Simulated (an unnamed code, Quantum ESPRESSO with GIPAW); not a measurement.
# 43Ca and 35Cl NMR of CaCl2, calculated

Aim: the magnetic shielding of every site in CaCl2.

Method: DFT, PBEsol, plane-wave PAW (pslibrary 1.0.0 recipes), scalar-relativistic, GIPAW; a patched development version of the program, in Quantum ESPRESSO with GIPAW 8.0dev (patched build).

### 1. The starting structure

The structure is cubic, space group Fm-3m (No. 225). Conventional cell: a = 6.710 Å, b = 6.710 Å, c = 6.710 Å, α = 90.00°, β = 90.00°, γ = 90.00°. Ca has 8 Cl at 2.91 Å nearest. Nearest to Cl lie 4 Ca at 2.91 Å. Farther neighbours and most contacts between anions are not listed.

The cell is a computed entry of the Materials Project; it need not be the form that is stable at ambient conditions.

### 2. Self-consistent run

First the ground state. The response equations take the occupied wavefunctions as exact, so conv_thr is set much tighter than for an energy. No empty states are asked for: the response is solved without them. The mesh has a spacing of 0.33 Å⁻¹ at most. The PAW files were made with ld1.x from the pslibrary 1.0.0 recipes, with GIPAW reconstruction switched on.

Contents of scf.in:

```
&control
  calculation = 'scf'
  prefix = 'x'
  outdir = './tmp/'
  pseudo_dir = './'
/
&system
  ibrav = 0
  nat = 3
  ntyp = 2
  ecutwfc = 55
  ecutrho = 330
  nbnd = 12
/
&electrons
  conv_thr = 1.0d-10
  mixing_beta = 0.7
  electron_maxstep = 100
/
ATOMIC_SPECIES
  Ca 40.078 Ca.pbesol-spn-kjpaw_psl.1.0.0-gipaw.UPF
  Cl 35.450 Cl.pbesol-n-kjpaw_psl.1.0.0-gipaw.UPF
CELL_PARAMETERS angstrom
  0.00000000 3.35497126 3.35497126
  3.35497126 0.00000000 3.35497126
  3.35497126 3.35497126 0.00000000
ATOMIC_POSITIONS crystal
  Ca 0.00000000 0.00000000 0.00000000
  Cl 0.75000000 0.75000000 0.75000000
  Cl 0.25000000 0.25000000 0.25000000
K_POINTS automatic
  5 5 5 0 0 0
```

Run with:

```bash
> mpirun -np 4 pw.x -nk 4 -in scf.in > scf.out
```

Log:

```text
using ibrav=0 with symmetry is DISCOURAGED, use correct ibrav instead

     bravais-lattice index     =            0
     lattice parameter (alat)  =       8.9661  a.u.
     unit-cell volume          =     509.6746 (a.u.)^3
     number of atoms/cell      =            3
     number of atomic types    =            2
     number of electrons       =        24.00
     number of Kohn-Sham states=           12
     kinetic-energy cutoff     =      55.0000  Ry
     charge density cutoff     =     330.0000  Ry
     scf convergence threshold =      1.0E-10
     mixing beta               =       0.7000
     number of iterations used =            8  plain     mixing
     Exchange-correlation= SLA-PW-PSX-PSC
                           (   1   4  10   8   0   0   0)
[...]
Ca               10.00    40.07800     Ca( 1.00)
     Cl                7.00    35.45000     Cl( 1.00)

     48 Sym. Ops., with inversion, found
[...]
number of k points=    10
[...]
Dense  grid:    51445 G-vectors     FFT dimensions: (  54,  54,  54)

     Smooth grid:    27941 G-vectors     FFT dimensions: (  45,  45,  45)

     Check: negative core charge=   -0.000002

     Initial potential from superposition of free atoms

     starting charge      23.9954, renormalised to      24.0000
     Starting wfcs are   16 randomized atomic wfcs

     Self-consistent Calculation

     iteration #  1     ecut=    55.00 Ry     beta= 0.70
     Davidson diagonalization with overlap
     ethr =  1.00E-02,  avg # of iterations =  1.5

     Threshold (ethr) on eigenvalues was too large:
     Diagonalizing with lowered threshold

     Davidson diagonalization with overlap
     ethr =  4.62E-04,  avg # of iterations =  5.5

     total energy              =    -288.10828510 Ry
     estimated scf accuracy    <       0.07255002 Ry

     iteration #  2     ecut=    55.00 Ry     beta= 0.70
     Davidson diagonalization with overlap
     ethr =  3.02E-04,  avg # of iterations =  5.0

     total energy              =    -288.14004862 Ry
     estimated scf accuracy    <       0.01964750 Ry

     iteration #  3     ecut=    55.00 Ry     beta= 0.70
[...]
total energy              =    -288.14351379 Ry
     estimated scf accuracy    <       0.00164500 Ry

[...]
c_bands: 4 eigenvalues not converged on the other pools
[...]
total energy              =    -288.14596451 Ry
[...]
iteration # 16     ecut=    55.00 Ry     beta= 0.70
     Davidson diagonalization with overlap
     ethr =  4.81E-13,  avg # of iterations =  5.8

     total energy              =    -288.14596451 Ry
     estimated scf accuracy    <          1.1E-10 Ry

     iteration # 17     ecut=    55.00 Ry     beta= 0.70
     Davidson diagonalization with overlap
     ethr =  4.38E-13,  avg # of iterations =  2.0

     End of self-consistent calculation
     [one-electron energies left out]

!    total energy              =    -288.14596451 Ry
     total all-electron energy =     -3202.865449 Ry
     estimated scf accuracy    <          2.2E-11 Ry

     The total energy is the sum of the following terms:
     one-electron contribution =     -39.14435781 Ry
     hartree contribution      =      28.91999938 Ry
     xc contribution           =     -33.52884989 Ry
     ewald contribution        =     -97.72422020 Ry
     one-center paw contrib.   =    -146.66853600 Ry

     convergence has been achieved in  17 iterations
[...]
JOB DONE.
```

Elapsed: 17 s, on 4 MPI ranks of Arm Neoverse V1, shared host; peak memory 0.58 GiB; 67 s of CPU time.

It converged in 17 cycles to an estimated accuracy of 2e-11 Ry, on 10 irreducible k-points.

### 3. GIPAW: job nmr

A uniform field breaks periodicity, so gipaw.x applies it as a wave of small q and takes the limit. It solves for the first-order states, builds the induced current and gets the field at each nucleus by Biot–Savart; the PAW spheres add what the smooth waves miss near the nuclei. pawproj makes the reconstruction use the PAW data sets' own projectors.

Contents of nmr.in:

```
&inputgipaw
  job = 'nmr'
  prefix = 'x'
  tmp_dir = './tmp/'
  restart_mode = 'from_scratch'
  verbosity = 'low'
  q_gipaw = 0.01
  spline_ps = .true.
  conv_threshold = 1.0d-14
  use_nmr_macroscopic_shape = .false.
  pawproj(1) = .true.
  pawproj(2) = .true.
/
```

Run with:

```bash
> mpirun -np 4 gipaw.x -in nmr.in > nmr.out
```

Log:

```text
[banner, memory and clock lines left out]
[a note of our patched build left out]

     Parallelizing q-star over 1 images

     IMPORTANT: XC functional enforced from input :
     Exchange-correlation= PBESOL
                           (   1   4  10   8   0   0   0)
     Any further DFT definition will be discarded
     Please, verify this is what you really want

     Check: negative core charge=   -0.000002
[...]
projs nearly linearly dependent: l=0  n1,n2= 1, 2  s=  0.99168239
[...]
alpha_pv=     77.7336 eV

     spline_ps is .false., expect some extrapolation errors

     q-space interpolation up to    66.00 Rydberg

     GIPAW job: nmr
     NMR macroscopic correction: no
[...]
Computing the magnetic susceptibility     isolve=0    ethr=  0.1000E-13
     Starting from scratch
     k-point #    1 of    10      pool #  1    cpu time:       0.9
[...]
End of magnetic susceptibility calculation

     f-sum rule (1st term):
           -25.7228         -0.0000         -0.0000
            -0.0000        -25.7228          0.0000
            -0.0000          0.0000        -25.7228

     f-sum rule (2nd term):
            -0.5666         -0.0000         -0.0000
            -0.0000         -0.5666          0.0000
            -0.0000          0.0000         -0.5666

     f-sum rule (should be   -26.2897):
           -26.2894         -0.0000         -0.0000
            -0.0000        -26.2894          0.0000
            -0.0000          0.0000        -26.2894

[... susceptibilities left out ...]
     Contributions to the NMR chemical shifts: -------------------------------

     Macroscopic shape contribution in ppm:                    0.00
             0.0000          0.0000          0.0000
             0.0000          0.0000          0.0000
             0.0000          0.0000          0.0000

     Core contribution in ppm:

     Atom  1  Ca  pos: (  0.000000  0.000000  0.000000)  core sigma:        1264.01
     Atom  2  Cl  pos: (  1.060660  1.060660  1.060660)  core sigma:        1049.87
     Atom  3  Cl  pos: (  0.353553  0.353553  0.353553)  core sigma:        1049.87

     Bare contribution in ppm:

     Atom  1  Ca  pos: (  0.000000  0.000000  0.000000)  bare sigma:          96.09
[...]
Atom  2  Cl  pos: (  1.060660  1.060660  1.060660)  bare sigma:          54.96
[...]
Atom  3  Cl  pos: (  0.353553  0.353553  0.353553)  bare sigma:          54.96
[...]
Diamagnetic contribution in ppm:

     Atom  1  Ca  pos: (  0.000000  0.000000  0.000000)  dia sigma:          -3.49
[...]
Atom  2  Cl  pos: (  1.060660  1.060660  1.060660)  dia sigma:          -7.97
[...]
Atom  3  Cl  pos: (  0.353553  0.353553  0.353553)  dia sigma:          -7.97
[...]
Paramagnetic contribution in ppm:

     Atom  1  Ca  pos: (  0.000000  0.000000  0.000000)  para sigma:        -532.79
[...]
Atom  2  Cl  pos: (  1.060660  1.060660  1.060660)  para sigma:        -591.17
[...]
Atom  3  Cl  pos: (  0.353553  0.353553  0.353553)  para sigma:        -591.17
[...]
Paramagnetic US occ-occ contribution in ppm:

     Atom  1  Ca  pos: (  0.000000  0.000000  0.000000)  para_oo sigma:          -0.69
[...]
Atom  2  Cl  pos: (  1.060660  1.060660  1.060660)  para_oo sigma:           0.68
[...]
Atom  3  Cl  pos: (  0.353553  0.353553  0.353553)  para_oo sigma:           0.68
[...]
Paramagnetic US L_R Q_R contribution in ppm:

     Atom  1  Ca  pos: (  0.000000  0.000000  0.000000)  para_lq sigma:         277.63
[...]
Atom  2  Cl  pos: (  1.060660  1.060660  1.060660)  para_lq sigma:         152.01
[...]
Atom  3  Cl  pos: (  0.353553  0.353553  0.353553)  para_lq sigma:         152.01
[...]
Total NMR chemical shifts in ppm: ---------------------------------------
     (adopting the Simpson convention for anisotropy and asymmetry)-----------

     Atom  1  Ca  pos: (  0.000000  0.000000  0.000000)  Total sigma:        1100.76
          1100.7615         -0.0000         -0.0000
            -0.0000       1100.7615         -0.0000
            -0.0000         -0.0000       1100.7615

     Ca      1    anisotropy:     -0.00    eta:    0.0000
[...]
Atom  2  Cl  pos: (  1.060660  1.060660  1.060660)  Total sigma:         658.38
           658.3751          0.0000          0.0000
             0.0000        658.3751          0.0000
             0.0000          0.0000        658.3751

     Cl      2    anisotropy:      0.00    eta:    0.0000
[...]
Atom  3  Cl  pos: (  0.353553  0.353553  0.353553)  Total sigma:         658.38
[... its tensor is left out ...]
```

Run time: 96 s. Hardware: 4 MPI ranks; peak memory 0.33 GiB.

The f-sum rule is met to 3.0e-4 of 26.3 (0.001 %). Converged shieldings require that this miss be small, but a small miss does not prove them.

From the symmetric part of each tensor, with principal values σ11 ≤ σ22 ≤ σ33: σ_iso is their mean, the span is σ33 − σ11 and the skew 3(σ_iso − σ22)/span. (gipaw.x prints an anisotropy in another convention.)

```
site  atom no.  atoms in cell  σ_iso (ppm)  span (ppm)  skew
  Ca         1              1         1101           0     -
  Cl         2              2        658.4         0.0     -
```

The macroscopic shape term is switched off. For a spherical sample the valence susceptibility of this run would add about 9 ppm to every site, a rough estimate, since the susceptibility converges slowly and lacks part of the PAW terms. Differences within the crystal don't depend on it, but shieldings of different compounds can't be compared to better than a few ppm without it.

Ca and Cl sit on cubic site symmetry, where the tensor must be isotropic.

How the isotropic values are made up (ppm). The core part is that of the free atom's core; bare is the current of the smooth valence states; the last two are what the PAW spheres add to the diamagnetic and the paramagnetic current:

```
site    core  bare  reconstruction, dia  reconstruction, para
  Ca  1264.0  96.1                 -3.5                -255.8
  Cl  1049.9  55.0                 -8.0                -438.5
```

### 4. Sites, surroundings and shifts

Covalently bonded atoms count as neighbours within 1.18 times the sum of their radii. Otherwise a cation's neighbours lie within 1.2 times its shortest bond (1.3 for large cations, each anion's radius taken off where they differ), and an anion's are the cations that count it.

```
site  atom no.  atoms in cell  surroundings  bonds (Å)  σ_iso (ppm)
  Ca         1              1         CaCl8      2.905         1101
  Cl         2              2  bound to Ca4      2.905        658.4
```

### 5. Other settings and structures

Each row names what was changed: another mesh tests the sampling of the zone; another functional shows how far the paramagnetic term hangs on the exchange-correlation form.

Changes of σ_iso (ppm) against the run above (PBEsol, cutoffs 55 and 330 Ry, mesh 5×5×5, 7.5 min). Times are CPU times of pw.x and gipaw.x together, on 4 MPI ranks of Arm Neoverse V1, shared host; on a shared host they are rough. A run is marked as doubtful where the f-sum miss passes 0.015 electrons, or that much for each three atoms in larger cells (with Tl, Pb, Hg, Bi or Sn a third of that, or a mesh spacing over 0.26 Å⁻¹), or where the susceptibility is unphysically large.

```
                run  CPU time  f-sum miss     Ca     Cl
         mesh 6×6×6    12 min      6.0e-4   +0.1   +0.6
mesh 3×3×3 (marked)   3.6 min       0.028   -4.9  -26.1
               BLYP   7.4 min      5.0e-4   +5.5  +14.9
                LDA   6.8 min      3.0e-4  -20.7  -39.4
```

The largest move is -39.4 ppm, on Cl, from LDA.

### 6. A bad input

For contrast, the same job on a spoilt input.

Changes to scf.in since step 2:

```diff
@@ -10,4 +10,4 @@
   ntyp = 2
-  ecutwfc = 55
-  ecutrho = 330
+  ecutwfc = 25
+  ecutrho = 280
   nbnd = 12
```

Run with:

```bash
> mpirun -np 4 pw.x -nk 4 -in scf.in > scf.out
```

This SCF reached its threshold; then the response:

nmr.in is that of step 3.

Run with:

```bash
> mpirun -np 4 gipaw.x -in nmr.in > nmr.out
```

Log:

```text
[banner, memory and clock lines left out]
[a note of our patched build left out]

     Parallelizing q-star over 1 images

     IMPORTANT: XC functional enforced from input :
     Exchange-correlation= PBESOL
                           (   1   4  10   8   0   0   0)
     Any further DFT definition will be discarded
     Please, verify this is what you really want

     Check: negative core charge=   -0.000006
[...]
projs nearly linearly dependent: l=0  n1,n2= 1, 2  s=  0.99168239
[...]
alpha_pv=     78.0872 eV

     spline_ps is .false., expect some extrapolation errors

     q-space interpolation up to    30.00 Rydberg

     GIPAW job: nmr
     NMR macroscopic correction: no
[...]
Computing the magnetic susceptibility     isolve=0    ethr=  0.1000E-13
     Starting from scratch
     k-point #    1 of    10      pool #  1    cpu time:       0.8
[...]
End of magnetic susceptibility calculation

     f-sum rule (1st term):
           -25.5644         -0.0000         -0.0000
[...]
Atom  2  Cl  pos: (  1.060660  1.060660  1.060660)  para_oo sigma:           0.61
[...]
Atom  3  Cl  pos: (  0.353553  0.353553  0.353553)  para_oo sigma:           0.61
[...]
Paramagnetic US L_R Q_R contribution in ppm:

     Atom  1  Ca  pos: (  0.000000  0.000000  0.000000)  para_lq sigma:         118.39
[...]
Atom  2  Cl  pos: (  1.060660  1.060660  1.060660)  para_lq sigma:         149.21
[...]
Atom  3  Cl  pos: (  0.353553  0.353553  0.353553)  para_lq sigma:         149.21
[...]
Total NMR chemical shifts in ppm: ---------------------------------------
     (adopting the Simpson convention for anisotropy and asymmetry)-----------

     Atom  1  Ca  pos: (  0.000000  0.000000  0.000000)  Total sigma:        1211.48
[...]
Ca      1    anisotropy:      0.00    eta:    0.0000
[...]
Atom  2  Cl  pos: (  1.060660  1.060660  1.060660)  Total sigma:         679.69
[...]
Cl      2    anisotropy:      0.00    eta:    0.0000
[...]
Atom  3  Cl  pos: (  0.353553  0.353553  0.353553)  Total sigma:         679.69
[...]
```

Elapsed: 29 s, on 4 MPI ranks; peak memory 0.31 GiB; 1.9 min of CPU time.

The run ends without an error, but the fault (a cutoff far too low) moves σ_iso of Ca by +110.7 ppm (both without the shape term); the f-sum rule is missed by 0.14 electrons. Its numbers are not to be used. The PAW projectors and the first-order states are not held by so few waves.

### 7. Results

| Quantity | Value |
| --- | --- |
| 43Ca shielding without shape term | 1101 ppm |
| 35Cl shielding without shape term | 658.4 ppm |

43Ca has one site (CaCl8), with isotropic shielding 1101 ppm (shape term left out). A shift needs a reference, δ = σ_ref − σ, fixed on measured compounds; for 43Ca of this kind at this level too few were at hand, or they scattered too widely about a line, so none is given. Going to mesh 6×6×6 changes no isotropic shielding by more than 0.65 ppm, so the main run is converged in that respect. A higher cutoff was not carried through on these files. The largest change with the functional is 39.4 ppm in absolute shielding; part of that drops out once each functional has its own reference line. This build of gipaw.x prints that it is not audited and that its numbers are no references by themselves. It also reports spline_ps as false although the input sets it; why was not traced. pw.x warned of eigenvalues not converged in some cycles of 2 ground-state runs, which then met the threshold. 1 further run of this session failed or came with warnings and is not shown (1 ended with a warning from the program).

[Banner, clock, file and message-heading lines were taken out of the pw.x and gipaw.x logs.]

[Logs are printed without paths, hosts, clocks, repeated set-up lines and the standing remarks that a program may print on its own settings, such as how far it seeks lower states.]

[Hosts, paths, dates, database ids (printed as entryN), source tags and the programs' standing remarks are cut or masked in the printed files.]

[Where no reference line passes its bar on scatter, no shift is given, so a measured shift of this compound may stand uncompared.]
